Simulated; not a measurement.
# Angle-resolved view of the (100) face of rock-salt TaN (8-atom slab), part 3 of 3

Wanted: the bands by layer, the work function or ionisation potential, and valence spectra of the (100) face of rock-salt TaN (8-atom slab). Spin–orbit coupling is left out of the bands unless a step names it.

DFT, PBEsol, plane-wave PAW, scalar-relativistic; PAW set soft_1.

So far, work function, upper face (eV): step 2 (relaxation) 3.40.

## (3) Bands by layer (continued)

The intensity has structure finer than the step of the table below, so its rows give means over 1 eV, whole bins alone (the curve runs from -20.3 to 1.38 eV). Peaks (eV: height): N K -6.8: 94.8, -5.2: 99.7; N K, E along x -6.7: 103; N K, E along y -6.7: 103; N K, E along z -7.0: 83.8, -5.2: 138; Ta L-beta5 -5.8: 100.0.

Shapes are the site's partial DOS without matrix elements, which overweights lines from ligand s bands. Intensity against emission energy less the core level's binding energy, zero at the Fermi level; means over each step; values in % of the unpolarised maximum:

| emission energy less the core level's binding energy (eV) | N K | N K, E along x | N K, E along y | N K, E along z | Ta L-beta5 |
| --- | --- | --- | --- | --- | --- |
| -19 | 0.0513 | 0.0499 | 0.0499 | 0.0541 | 14.5 |
| -18 | 0.150 | 0.148 | 0.148 | 0.152 | 19.1 |
| -17 | 0.279 | 0.281 | 0.281 | 0.276 | 23.3 |
| -16 | 0.449 | 0.269 | 0.269 | 0.809 | 25.0 |
| -15 | 0.374 | 0.222 | 0.222 | 0.678 | 24.4 |
| -14 | 0.136 | 0.134 | 0.134 | 0.141 | 23.3 |
| -13 | 0.177 | 0.182 | 0.182 | 0.167 | 24.0 |
| -12 | 0.269 | 0.280 | 0.280 | 0.246 | 27.8 |
| -11 | 0.576 | 0.628 | 0.628 | 0.472 | 35.2 |
| -10 | 6.82 | 8.15 | 8.15 | 4.16 | 46.8 |
| -9 | 22.3 | 24.5 | 24.5 | 18.0 | 62.2 |
| -8 | 43.4 | 40.9 | 40.9 | 48.5 | 78.9 |
| -7 | 85.0 | 90.0 | 90.0 | 74.8 | 92.9 |
| -6 | 72.7 | 80.6 | 80.6 | 56.8 | 99.4 |
| -5 | 74.9 | 64.5 | 64.5 | 95.8 | 97.4 |
| -4 | 16.7 | 16.6 | 16.6 | 16.8 | 91.3 |
| -3 | 11.0 | 10.3 | 10.3 | 12.4 | 87.6 |
| -2 | 9.78 | 9.92 | 9.92 | 9.49 | 86.4 |
| -1 | 12.0 | 12.7 | 12.7 | 10.7 | 81.5 |
| 0 | 5.16 | 4.59 | 4.59 | 5.52 | 68.3 |

Recipe: projected DOS times atomic cross section and asymmetry factor (linear light, 0° from the polarisation), occupied states only, Fermi edge at 300 K, a Lorentzian width of 0.2 eV growing by 0 eV per eV of binding energy, and a resolution of 0.6 eV. Each atom is damped by exp[−depth/(λ cos θ)], θ = 75° from the normal, λ from the universal curve. The files freeze Ta 4f, so the spectra stop above those lines. Curves are cut 10 eV under the photon energy, above any shell that the free atom's threshold puts out of reach, or at the lower edge of the window: 11.2 eV at 21.2 eV, 20.4 eV at 100 eV, 20.4 eV at 600 eV, 20.4 eV at 1486.7 eV and 20.4 eV at 5414.7 eV. A star in tables and legends marks shells that hold the states left over by the projection (0.8 % of the filled ones), a stand-in for orbitals that the files don't project on. Matrix elements of the solid and inelastic losses aren't modelled, nor non-dipole terms, which matter above 3 keV.

How the area divides among the shells (%):

```csv
shell,21.2 eV,100 eV,600 eV,1486.7 eV,5414.7 eV
N 2s,0.0,31.4,40.7,18.3,11.0
N 2p,53.4,52.0,7.6,1.2,0.2
Ta 6s,0.0,0.3,2.0,2.4,6.6
Ta 5d,46.4,16.3,49.4,77.7,81.3
```

Regions along c: top from 11.5 to 17.2 Å, middle from 8.0 to 11.5 Å.

States with weight above 0.08 nearest the zero at (½,0) of the zone, within the window kept, -7.9 to 1.4 eV (levels that the program groups as degenerate share a row):

```csv
E (eV),"weight, total","weight, top","weight, middle",spin
-5.29,2.00,0.69,0.63,down
-5.29,2.00,0.69,0.63,up
-4.89,2.00,0.99,0.03,down
-4.89,2.00,0.99,0.03,up
-4.62,2.00,0.83,0.35,down
-4.62,2.00,0.83,0.35,up
-3.90,2.00,0.93,0.15,down
-3.90,2.00,0.93,0.15,up
-1.60,2.00,0.54,0.93,down
-1.60,2.00,0.54,0.93,up
```

States with weight above 0.08 nearest the zero at Γ of the zone, within the window kept, -7.9 to 1.4 eV (levels that the program groups as degenerate share a row):

| E (eV) | weight, total | weight, top | weight, middle | spin |
| --- | --- | --- | --- | --- |
| -1.56 | 2.00 | 0.51 | 1.01 | down |
| -1.56 | 2.00 | 0.51 | 1.01 | up |
| -0.20 | 1.00 | 0.35 | 0.29 | down |
| -0.20 | 1.00 | 0.35 | 0.29 | up |
| 0.33 | 1.00 | 0.12 | 0.76 | down |
| 0.33 | 1.00 | 0.12 | 0.76 | up |
| 0.71 | 2.00 | 0.66 | 0.69 | down |
| 0.71 | 2.00 | 0.66 | 0.69 | up |
| 0.98 | 1.00 | 0.28 | 0.44 | down |
| 0.98 | 1.00 | 0.28 | 0.44 | up |

States with weight above 0.08 nearest the zero at (0,½) of the zone, within the window kept, -7.9 to 1.4 eV (levels that the program groups as degenerate share a row):

| E (eV) | weight, total | weight, top | weight, middle | spin |
| --- | --- | --- | --- | --- |
| -7.23 | 2.00 | 0.47 | 1.08 | down |
| -7.23 | 2.00 | 0.47 | 1.08 | up |
| -6.25 | 2.00 | 0.98 | 0.03 | down |
| -6.25 | 2.00 | 0.98 | 0.03 | up |
| -5.65 | 2.00 | 0.87 | 0.26 | down |
| -5.65 | 2.00 | 0.87 | 0.26 | up |
| 0.02 | 2.00 | 0.64 | 0.73 | down |
| 0.02 | 2.00 | 0.64 | 0.73 | up |
| 0.97 | 2.00 | 0.50 | 1.03 | down |
| 0.97 | 2.00 | 0.50 | 1.03 | up |

States with weight above 0.08 nearest the zero at (½,½) of the zone, within the window kept, -7.9 to 1.4 eV (levels that the program groups as degenerate share a row):

```
E (eV)  weight, total  weight, top  weight, middle  spin
 -7.23           2.00         0.47            1.08  down
 -7.23           2.00         0.47            1.08    up
 -6.25           2.00         0.98            0.03  down
 -6.25           2.00         0.98            0.03    up
 -5.65           2.00         0.87            0.26  down
 -5.65           2.00         0.87            0.26    up
  0.02           2.00         0.64            0.73  down
  0.02           2.00         0.64            0.73    up
  0.97           2.00         0.50            1.03  down
  0.97           2.00         0.50            1.03    up
```

The largest force component on a free atom is 0.114 eV/Å, so the geometry isn't quite at rest for these settings. The work function differs by 0.06 eV from that of the relaxation's coarser mesh, a measure of the mesh error. The starting moments died away, so the state found is non-magnetic. At the Fermi level the DOS is 3.52 states/eV a cell, and on the broadened curves Ta 5d holds 77 % of the total there.

## (4) Outcome

- work function: 3.47 eV
- Ta 5d centre of the filled part above −10 eV, from the plotted curve, layer 3: -4.48 eV
- Ta 5d centre of the filled part above −10 eV, from the plotted curve, layer 1: -4.19 eV

The Fermi level of the (100) face of rock-salt TaN (8-atom slab) lies 3.47 eV below the vacuum. Only the strongest levels a point were stored, too few to count surface states. At 21.2 eV the valence spectrum has its highest listed peaks within 10.8 eV at 1.0 eV (Ta 5d), 5.3 eV (N 2p) and 6.7 eV (N 2p). At 1486.7 eV the valence spectrum has its highest listed peaks within 13 eV at 0.9 eV (Ta 5d), 5.3 eV (Ta 5d) and 6.8 eV (Ta 5d). The shell named is the one with most of the intensity, cross sections included, not always the one with most states there. Small or evenly spaced maxima in the DOS and spectra can be ripples of the k-mesh or the slab's few quantum-well levels. Spin–orbit coupling is left out, which matters for the heavy atoms here. The slab's own atoms span 6.9 Å, so bulk bands appear as a few quantum-well levels, and states of the two faces can mix.

Run times and hardware (PBEsol, spin-polarised, TaN, 8 atoms, cutoff 420 eV), all on 4 threads of Arm Neoverse V2, shared host:

| run | k-mesh | wall time |
| --- | --- | --- |
| relaxation of atoms | 10×10×1 | 28 s |
| SCF, states at listed k-points and DOS | 12×12×1 | 17 s |

[Logs are printed without paths, hosts, clocks, repeated set-up lines and the standing remarks that a program may print on its own settings, such as how far it seeks lower states.]

[Hosts, paths, dates, database ids (printed as entryN), source tags and the programs' standing remarks are cut or masked in the printed files.]

[Maps of the electrostatic potential energy from the program leave out the sawtooth potential of an applied field or a dipole correction, so their vacuum need not be flat; work functions include it.]
